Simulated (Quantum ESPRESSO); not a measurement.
## CsH: electronic free energy of the static lattice less the lowest against volume, fitted and tested on a withheld row

The database entry behind the starting cell differs from later determinations by our own check (0.1 to 0.3 % short, probably kX units), so it need not match the best structure at ambient conditions.

System: CsH, 1 Cs and 1 H in the cell, space group Fm-3m. From the study “CsH (Fm-3m): from strain to phonon shift”.

Method: DFT LDA, scalar-relativistic, plane waves, PseudoDojo norm-conserving pseudopotentials (Quantum ESPRESSO 7.5). Settings shared by all rows: cutoff 81 Ry, 8×8×8 k-mesh, fixed occupations, SCF threshold 1.00e-12 Ry.

Each row is one run; the cell is scaled evenly and the fractional positions agree within 0.0002.

Results; the value marked ? is withheld (times on 4 MPI ranks of Arm Neoverse V1, shared host):

```csv
volume (Å³/atom),electronic free energy of the static lattice less the lowest (meV/atom),time
26.59,4.204,8 s
27.439,1.005,8 s
28.288,0.000,8.7 s
29.136,?,8.2 s
29.985,3.458,8.2 s
```

Choose a law, fit it, and give the withheld electronic free energy of the static lattice less the lowest (volume = 29.136 Å³/atom).

**Law.** Energy against volume follows the Birch–Murnaghan form, which is a polynomial in the Eulerian strain: second order (which fixes B′ at 4), a parabola in t = (V/28.288)^(−2/3) − 1. In symbols, E = c0 + c1 t + c2 t², with electronic free energy of the static lattice less the lowest in meV/atom.

**Fit.** Least squares on 4 rows gives c0 = 0.0047009, c1 = -0.24142 and c2 = 2372.62.

```csv
volume (Å³/atom),t,computed,fit,computed − fit
26.59,0.042132,4.204,4.2061,-0.0021
27.439,0.020523,1.005,0.9990,0.0060
28.288,0,0.000,0.0047,-0.0047
29.985,-0.038095,3.458,3.4571,0.0009
```

The slope vanishes at t = 5.09e-5, so the minimum lies at V = 28.288 × (1 + t)^(−3/2) = 28.29 Å³/atom. There B = V d²E/dV² = (4/9)(1 + t)² (d²E/dt²) / V = 11.9 GPa.

**Prediction.** At volume = 29.136 Å³/atom, t = -0.019499, so the law predicts 0.9115 meV/atom. The computed value is 0.900 meV/atom, 0.0115 below the prediction. The row lies between fitted rows, so this is an interpolation.

[Host names and launcher messages were left out of these logs when they were recorded.]

[Logs are printed without paths, hosts, clocks, repeated set-up lines and the standing remarks that a program may print on its own settings, such as how far it seeks lower states.]

[Hosts, paths, dates, database ids (printed as entryN), source tags and the programs' standing remarks are cut or masked in the printed files.]
